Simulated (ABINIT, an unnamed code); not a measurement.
# Ho (P6_3/mmc): electron-phonon coupling, part 4 of 6

Wanted: the coupling constant λ of Ho (P6_3/mmc) at ambient pressure.

ABINIT 10.8.3; DFT PBE, scalar-relativistic, plane waves, PseudoDojo norm-conserving, 4f in core pseudopotentials.

So far. Step 7 (Interpolated phonon bands): All branches are real along the path. Step 8 (Sums over the zone): At 300 K the heat capacity has reached 99 % of the Dulong-Petit value. The relaxed cell has a = 3.584, c = 5.599 Å (conventional setting).

**10. Electron-phonon sums**

The double-delta sum over the Fermi surface is done by tetrahedra, which need no width.

Input file eph.abi:

```
# electron-phonon driver
optdriver 7
eph_task 1
getwfk_filepath "nscfo_WFK"
getddb_filepath "all_DDB"
getdvdb_filepath "all_DVDB"
ddb_ngqpt 4 4 2
eph_intmeth 2
eph_fsewin 0.15
symdynmat 0
dipdip 0
dipquad 0
quadquad 0
ph_ngqpt 12 12 12
ph_nqshift 1
ph_qshift 0.0 0.0 0.0
ph_intmeth 1
ph_smear 3.0 meV
ph_ndivsm 8
ph_nqpath 8
ph_qpath 
    0.0 0.0 0.0
    0.5 0.0 0.0
    0.33333333 0.33333333 0.0
    0.0 0.0 0.0
    0.0 0.0 0.5
    0.5 0.0 0.5
    0.33333333 0.33333333 0.5
    0.0 0.0 0.5
prtphdos 0

# basis, mesh and filling
ecut 21.0
ngkpt 24 24 12
nshiftk 1
shiftk 0.0 0.0 0.0
istwfk *1
occopt 7
tsmear 0.01
nband 18
nstep 100
diemac 1000000.0
prtebands 0
prtgsr 0

# cell and atoms
acell 3*1.0 Angstrom
rprim 
    3.583621872 0.0 0.0
    -1.791810936 3.103507578 0.0
    0.0 0.0 5.598868385
ntypat 1
znucl 67
natom 2
typat 1 1
xred 
    1/3 2/3 0.25
    2/3 1/3 0.75
pp_dirpath "./pseudo"
pseudos "Ho.upf"
```

Run with:

```bash
> mrgdv merge all_DVDB dfpt_gammao_POT1 dfpt_gammao_POT3 dfpt_qo_DS1_POT1 dfpt_qo_DS1_POT2 dfpt_qo_DS1_POT3 dfpt_qo_DS2_POT1 dfpt_qo_DS2_POT2 dfpt_qo_DS2_POT3 dfpt_qo_DS3_POT1 dfpt_qo_DS3_POT3 dfpt_qo_DS4_POT1 dfpt_qo_DS4_POT3 dfpt_qo_DS5_POT1 dfpt_qo_DS5_POT2 dfpt_qo_DS5_POT3 dfpt_qo_DS6_POT1 dfpt_qo_DS6_POT2 dfpt_qo_DS6_POT3 dfpt_qo_DS7_POT1 dfpt_qo_DS7_POT3
> OMP_NUM_THREADS=1 mpirun -n 16 abinit eph.abi > eph.log
```

eph.abo, the main output file:

```text
[banners, grids, parts of the stress and lines that vanish by symmetry left out]
- input  file    -> eph.abi
- output file    -> eph.abo
- root for input  files -> ephi
- root for output files -> epho

 Symmetries : space group P6_3/m m c (#194); Bravais hP (primitive hexag.)
================================================================================
 Values of the parameters that define the memory need of the present run
     intxc =       0    ionmov =       0      iscf =       7    lmnmax =       7
     lnmax =       7     mgfft =      45  mpssoang =       4    mqgrid =    3001
     natom =       2  nloc_mem =       1    nspden =       1   nspinor =       1
    nsppol =       1      nsym =      24    n1xccc =    2501    ntypat =       1
    occopt =       7   xclevel =       2
-    mband =          18        mffmem =           1         mkmem =          27
       mpw =        1956          nfft =       40500          nkpt =         427
================================================================================
================================================================================

--------------------------------------------------------------------------------
------------- Echo of variables that govern the present computation ------------
--------------------------------------------------------------------------------
-
- outvars: echo of selected default values
-   iomode0 =  0 , fftalg0 =312 , wfoptalg0 =  0
-
- outvars: echo of global parameters not present in the input file
-  max_nthreads =    1
-
 -outvars: echo values of preprocessed input variables --------
            acell      1.8897261259E+00  1.8897261259E+00  1.8897261259E+00 Bohr
              amu      1.64930320E+02
        ddb_ngqpt        4    4    2
           dipdip           0
          dipquad           0
             ecut      2.10000000E+01 Hartree
       eph_fsewin      1.50000000E-01 Hartree
-          fftalg         312
           istwfk        1    0    0    0    0    0    0    0    0    0
                         0    0    1    0    0    0    0    0    0    0
                         0    0    0    0    0    0    0    0    0    0
                         0    0    0    0    0    0    0    0    0    0
                         0    0    0    0    0    0    0    0    0    0
                       outvar_i_n : Printing only first  50 k-points.
              ixc     -101130
              kpt      0.00000000E+00  0.00000000E+00  0.00000000E+00
                       4.16666667E-02  0.00000000E+00  0.00000000E+00
                       8.33333333E-02  0.00000000E+00  0.00000000E+00
                       1.25000000E-01  0.00000000E+00  0.00000000E+00
                       [...]
                       outvar_i_n : Printing only first  50 k-points.
         kptrlatt       24    0    0      0   24    0      0    0   12
          kptrlen      1.26963934E+02
P           mkmem          27
            natom           2
            nband          18
            ngfft          30      30      45
             nkpt         427
            nstep         100
             nsym          24
           ntypat           1
              occ      2.000000  2.000000  2.000000  2.000000  2.000000  2.000000
                       2.000000  2.000000  2.000000  2.000000  2.000000  0.000000
                       0.000000  0.000000  0.000000  0.000000  0.000000  0.000000
                       2.000000  2.000000  2.000000  2.000000  2.000000  2.000000
                       [...]
                       prtocc : prtvol=0, do not print more k-points.
           occopt           7
        optdriver           7
       ph_intmeth        1
        ph_ndivsm           8
         ph_ngqpt       12   12   12
        ph_nqpath           8
         ph_smear      1.10247967E-04 Hartree
        prtebands           0
           prtgsr           0
         prtphdos           0
         quadquad           0
            rprim      3.5836218720E+00  0.0000000000E+00  0.0000000000E+00
                      -1.7918109360E+00  3.1035075780E+00  0.0000000000E+00
                       0.0000000000E+00  0.0000000000E+00  5.5988683850E+00
          spgroup         194
        symdynmat        0
           symrel      1  0  0   0  1  0   0  0  1      -1  0  0   0 -1  0   0  0 -1
                       0  1  0   1  0  0   0  0  1       0 -1  0  -1  0  0   0  0 -1
                       1  1  0  -1  0  0   0  0  1      -1 -1  0   1  0  0   0  0 -1
                      -1  0  0   1  1  0   0  0  1       1  0  0  -1 -1  0   0  0 -1
                       [...]
            tnons      0.0000000  0.0000000  0.0000000    -0.0000000  0.0000000  0.0000000
                      -0.0000000  0.0000000  0.5000000     0.0000000  0.0000000  0.5000000
                      -0.0000000  0.0000000  0.5000000     0.0000000  0.0000000  0.5000000
                       0.0000000  0.0000000  0.0000000    -0.0000000  0.0000000  0.0000000
                       [...]
            typat      1  1
              wtk        0.00014    0.00087    0.00087    0.00087    0.00087    0.00087
                         0.00087    0.00087    0.00087    0.00087    0.00087    0.00087
                         0.00043    0.00087    0.00174    0.00174    0.00174    0.00174
                         0.00174    0.00174    0.00174    0.00174    0.00174    0.00174
                       [...]
                       outvars : Printing only first  50 k-points.
           xangst      9.0357600970E-17  2.0690050520E+00  1.3997170962E+00
                       1.7918109360E+00  1.0345025260E+00  4.1991512887E+00
            xcart      1.7075111923E-16  3.9098529014E+00  2.6450819657E+00
                       3.3860319384E+00  1.9549264507E+00  7.9352458970E+00
             xred      3.3333333333E-01  6.6666666667E-01  2.5000000000E-01
                       6.6666666667E-01  3.3333333333E-01  7.5000000000E-01
            znucl       67.00000

================================================================================

 chkinp: Checking input parameters for consistency.

================================================================================
== DATASET  1 ==================================================================
-   mpi_nproc: 16, omp_nthreads: 1 (-1 if OMP is not activated)

--- !DatasetInfo
iteration_state: {dtset: 1, }
dimensions: {natom: 2, nkpt: 427, mband: 18, nsppol: 1, nspinor: 1, nspden: 1, mpw: 1956, }
cutoff_energies: {ecut:  21.0, pawecutdg:  -1.0, }
electrons: {nelect:   2.20000000E+01, charge:   0.00000000E+00, occopt:   7.00000000E+00, tsmear:   1.00000000E-02, }
meta: {optdriver: 7, eph_task: 1, }
...

 mkfilename: getwfk from: nscfo_WFK

 mkfilename: getddb from: all_DDB

 mkfilename: getdvdb from: all_DVDB

- Reading GS states from WFK file: nscfo_WFK
- Reading DDB from file: all_DDB
- Reading DVDB from file: all_DVDB

  ==== Info on the Cryst% object ====
 Real(R)+Recip(G) space primitive vectors, cartesian coordinates (Bohr,Bohr^-1):
 R(1)=  6.7720639  0.0000000  0.0000000  G(1)=  0.1476655  0.0852547  0.0000000
 R(2)= -3.3860319  5.8647794  0.0000000  G(2)=  0.0000000  0.1705094  0.0000000
 R(3)=  0.0000000  0.0000000 10.5803279  G(3)=  0.0000000  0.0000000  0.0945150
 Unit cell volume ucvol=  4.2021529E+02 bohr^3
 Angles (23,13,12)=  9.00000000E+01  9.00000000E+01  1.20000000E+02 degrees
 Time-reversal symmetry is present
 Reduced atomic positions [iatom, xred, symbol]:
    1)    0.3333333  0.6666667  0.2500000  Ho
    2)    0.6666667  0.3333333  0.7500000  Ho

 DDB file with 8 blocks has been read.
- Cannot find dielectric tensor and Born effective charges in DDB file: all_DDB
 Values initialized with zeros.
- Cannot find quadrupole tensor in DDB file: all_DDB
 Values initialized with zeros.
       Homogeneous q point set in the B.Z.
 Grid q points  :       32
  1)   0.00000000E+00  0.00000000E+00  0.00000000E+00
  2)   2.50000000E-01  0.00000000E+00  0.00000000E+00
  3)   5.00000000E-01  0.00000000E+00  0.00000000E+00
  4)  -2.50000000E-01  0.00000000E+00  0.00000000E+00
  5)   0.00000000E+00  2.50000000E-01  0.00000000E+00
  6)   2.50000000E-01  2.50000000E-01  0.00000000E+00
  7)   5.00000000E-01  2.50000000E-01  0.00000000E+00
  8)  -2.50000000E-01  2.50000000E-01  0.00000000E+00
  9)   0.00000000E+00  5.00000000E-01  0.00000000E+00
 10)   2.50000000E-01  5.00000000E-01  0.00000000E+00
 11)   5.00000000E-01  5.00000000E-01  0.00000000E+00
 12)  -2.50000000E-01  5.00000000E-01  0.00000000E+00
 13)   0.00000000E+00 -2.50000000E-01  0.00000000E+00
 14)   2.50000000E-01 -2.50000000E-01  0.00000000E+00
[...]
26)   2.50000000E-01  5.00000000E-01  5.00000000E-01
 27)   5.00000000E-01  5.00000000E-01  5.00000000E-01
 28)  -2.50000000E-01  5.00000000E-01  5.00000000E-01
 29)   0.00000000E+00 -2.50000000E-01  5.00000000E-01
 30)   2.50000000E-01 -2.50000000E-01  5.00000000E-01
 31)   5.00000000E-01 -2.50000000E-01  5.00000000E-01
 32)  -2.50000000E-01 -2.50000000E-01  5.00000000E-01

 The interatomic forces have been obtained

--- Pseudopotential description ------------------------------------------------
- pspini: atom type   1  psp file is ./pseudo/Ho.upf

   1.22149356E+03                                ecore*ucvol(ha*bohr**3)
--------------------------------------------------------------------------------

 Linear tetrahedron method.
 Mesh step:  10.0 (meV) with npts: 6110
 From emin: -46.8 to emax:  14.3 (eV)
 Number of k-points in the IBZ: 427
 Fermi level:   6.60060046E+00 (eV)
 Total electron DOS at Fermi level in states/eV:   3.57813261E+00
 Total number of electrons at eF:   22.0

- Writing electron DOS to file: epho_EDOS

 ==== Fermi surface info ====
 FS integration done with tetrahedron method
 Total number of k-points in the full mesh: 6912
 For spin: 1
    Number of BZ k-points close to the Fermi surface: 6912 [100.0 %]
    Maximum number of bands crossing the Fermi level: 10
    min band: 9
    Max band: 18

 q-point =    0.000000E+00    0.000000E+00    0.000000E+00
 Mode number    Frequency (Ha)  Linewidth (Ha)  Lambda(q,n)
    1        0.000000E+00    0.000000E+00    0.000000E+00
    2        0.000000E+00    0.000000E+00    0.000000E+00
    3        0.000000E+00    0.000000E+00    0.000000E+00
    4        2.977269E-04    3.273970E-05    1.207485E+00
    5        2.977269E-04    3.288082E-05    1.212689E+00
    6        5.052192E-04    9.960101E-06    1.275696E-01

 q-point =    2.500000E-01    0.000000E+00    0.000000E+00
 Mode number    Frequency (Ha)  Linewidth (Ha)  Lambda(q,n)
    1        1.925022E-04    1.302441E-06    1.149025E-01
    2        1.978801E-04    6.048035E-07    5.049556E-02
    3        3.170973E-04    5.759588E-06    1.872618E-01
    4        3.635034E-04    3.823591E-06    9.460140E-02
    5        4.010537E-04    8.737527E-06    1.775933E-01
    6        5.030528E-04    2.041327E-06    2.637111E-02

 q-point =    5.000000E-01    0.000000E+00    0.000000E+00
 Mode number    Frequency (Ha)  Linewidth (Ha)  Lambda(q,n)
    1        2.555296E-04    3.752736E-07    1.878922E-02
    2        2.987126E-04    4.455474E-06    1.632413E-01
[...]
q-point =    2.500000E-01    2.500000E-01    0.000000E+00
 Mode number    Frequency (Ha)  Linewidth (Ha)  Lambda(q,n)
[...]
q-point =    0.000000E+00    0.000000E+00    5.000000E-01
 Mode number    Frequency (Ha)  Linewidth (Ha)  Lambda(q,n)
[...]
q-point =    2.500000E-01    0.000000E+00    5.000000E-01
 Mode number    Frequency (Ha)  Linewidth (Ha)  Lambda(q,n)
[...]
q-point =    5.000000E-01    0.000000E+00    5.000000E-01
 Mode number    Frequency (Ha)  Linewidth (Ha)  Lambda(q,n)
[...]
6        4.596974E-04    4.943428E-06    7.647634E-02

 q-point =    2.500000E-01    2.500000E-01    5.000000E-01
 Mode number    Frequency (Ha)  Linewidth (Ha)  Lambda(q,n)
    1        2.441930E-04    4.333245E-06    2.375691E-01
    2        2.441930E-04    4.334424E-06    2.376337E-01
    3        4.064705E-04    3.699680E-06    7.320641E-02
    4        4.064705E-04    3.698127E-06    7.317568E-02
    5        4.663682E-04    3.394805E-06    5.102699E-02
    6        4.663682E-04    3.390193E-06    5.095767E-02

 lambda=   0.8270

== END DATASET(S) ==============================================================
================================================================================

 -outvars: echo values of variables after computation
            acell      1.8897261259E+00  1.8897261259E+00  1.8897261259E+00 Bohr
           etotal      0.0000000000E+00
            fcart      0.0000000000E+00  0.0000000000E+00  0.0000000000E+00
           strten      0.0000000000E+00  0.0000000000E+00  0.0000000000E+00
================================================================================
```

This step gave:

| Quantity | Value |
| --- | --- |
| electron-phonon coupling constant | 0.827 |
| density of states at the Fermi level | 3.578 states/eV/cell |
| logarithmic mean frequency weighted by the coupling | 106.2 K |

Couplings of single modes at the solved wavevectors; frequencies and widths converted from Hartree. Mode couplings, the first 40 of 45 rows:

```csv
q (fractions),mode,frequency (cm⁻¹),lambda,linewidth (GHz)
0 0 0,4,65.3,1.208,215.4
0 0 0,5,65.3,1.213,216.3
0 0 0,6,110.9,0.1276,65.53
0.25 0 0,1,42.2,0.1149,8.57
0.25 0 0,2,43.4,0.0505,3.98
0.25 0 0,3,69.6,0.1873,37.9
0.25 0 0,4,79.8,0.0946,25.16
0.25 0 0,5,88,0.1776,57.49
0.25 0 0,6,110.4,0.0264,13.43
0.5 0 0,1,56.1,0.0188,2.47
0.5 0 0,2,65.6,0.1632,29.32
0.5 0 0,3,89.9,0.8112,273.6
0.5 0 0,4,99.8,0.1279,53.29
0.5 0 0,5,101.9,0.0837,36.33
0.5 0 0,6,102.2,0.0436,19.02
0.25 0.25 0,1,67.3,0.0754,14.26
0.25 0.25 0,2,71,0.1079,22.71
0.25 0.25 0,3,77.6,0.1855,46.63
0.25 0.25 0,4,96.3,0.1181,45.77
0.25 0.25 0,5,97.8,0.0358,14.29
0.25 0.25 0,6,99.4,0.0991,40.88
0 0 0.5,1,47.6,0.076,7.2
0 0 0.5,2,47.6,0.0831,7.87
0 0 0.5,3,47.6,0.1068,10.12
0 0 0.5,4,47.6,0.0702,6.65
0 0 0.5,5,82,1.412,396.6
0 0 0.5,6,82,1.412,396.6
0.25 0 0.5,1,63.5,0.089,15
0.25 0 0.5,2,63.5,0.089,15
0.25 0 0.5,3,63.7,0.1117,18.93
0.25 0 0.5,4,63.7,0.1117,18.93
0.25 0 0.5,5,94.4,0.0573,21.32
0.25 0 0.5,6,94.4,0.0573,21.32
0.5 0 0.5,1,67.2,0.1536,28.97
0.5 0 0.5,2,67.2,0.1536,28.96
0.5 0 0.5,3,76.4,0.0918,22.38
0.5 0 0.5,4,76.4,0.0936,22.84
0.5 0 0.5,5,100.9,0.0766,32.57
0.5 0 0.5,6,100.9,0.0765,32.53
0.25 0.25 0.5,1,53.6,0.2376,28.51
```

The run also writes an interpolated α²F; it is smeared by 3 meV, which distorts soft spectra, and is not used here.

λ sums to 0.83 on the q mesh, where the acoustic modes at Γ count as zero; the strongest single coupling, 1.4, is that of mode 5 at q = (0 0 0.5) (the Gaussian sums give totals of 0.65 and 0.52), a spike that the Gaussian sums don't show.

[end of part 4 of 6]

[Host names and launcher messages were left out of these logs when they were recorded.]

[Logs are printed without paths, hosts, clocks, repeated set-up lines and the standing remarks that a program may print on its own settings, such as how far it seeks lower states.]

[Hosts, paths, dates, database ids (printed as entryN), source tags and the programs' standing remarks are cut or masked in the printed files.]
